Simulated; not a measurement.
In doubt: one-shot GW on d or f shells is unsure, so the values of those runs are not to be relied on.

G0W0 rungs for FeS2 (Marcasite).

The database entry behind the starting cell differs from later determinations by our own check (an axis about 0.6 % short against later determinations), so it need not match the best structure at ambient conditions.

It takes space group Pnnm (No. 58, orthorhombic). The conventional cell has a = 4.440 Å, b = 5.390 Å, c = 3.370 Å, α = 90.00°, β = 90.00°, γ = 90.00°. Nearest to Fe lie 6 S at 2.21 to 2.24 Å. Nearest to S lie 3 Fe at 2.21 to 2.24 Å and 1 S at 2.25 Å. Farther neighbours and most contacts between anions are not listed.

```xyz
6
Lattice="4.4400 0.0000 0.0000 0.0000 5.3900 0.0000 0.0000 0.0000 3.3700" Properties=species:S:1:pos:R:3 pbc="T T T"
Fe    0.0000    0.0000    0.0000
Fe    2.2200    2.6950    1.6850
S     0.9013    2.0212    0.0000
S     1.3187    4.7162    1.6850
S     3.5387    3.3687    0.0000
S     3.1213    0.6737    1.6850
```

The cell and positions come from the Crystallography Open Database and are kept as given unless a step says otherwise. PAW set soft_2, made with PBE.

Runs so far (start PBE, default PAW files, 4×4×6 mesh). Times are wall times on 1 × NVIDIA H100 80GB HBM3 (shared by 6 runs) with 3 threads of AMD EPYC 7R13 (Zen 3), shared host, good to a factor of about two.

| bands summed | cutoff (eV) | gap on the mesh (eV) | time |
| --- | --- | --- | --- |
| 132 | 69 | 0.981 | 27 s |
| 324 | 138 | 0.763 | 58 s |

Question: What should the next rung give, with 666 bands and screening to 230 eV, and where is the limit?

The error falls about as one over the bands when the cutoff rises with them. A line through the two highest rungs given predicts 0.686 eV; the run gave 0.708 eV, close to it. The two highest rungs put the limit near 0.656 eV, the pair below near 0.613 eV; their difference is a rough measure of what is unsettled in bands and cutoff; the mesh is a separate error.

Gaps are over the mesh's points; an edge off the mesh would be missed. Limits: not at the basis limit; no spin polarisation; d states lean on the start; coarse k mesh.

[Paths, hosts, dates, memory and timing lines, banners, echoed tables and standing remarks are left out of the program output.]

[Logs are printed without paths, hosts, clocks, repeated set-up lines and the standing remarks that a program may print on its own settings, such as how far it seeks lower states.]

[Runs of the session that timed out or met a known fault of the program may be left out.]

[Cells called generated may have been cut or substituted from an entry of the Crystallography Open Database or the Materials Project.]

[Hosts, paths, dates, database ids (printed as entryN), source tags and the programs' standing remarks are cut or masked in the printed files.]
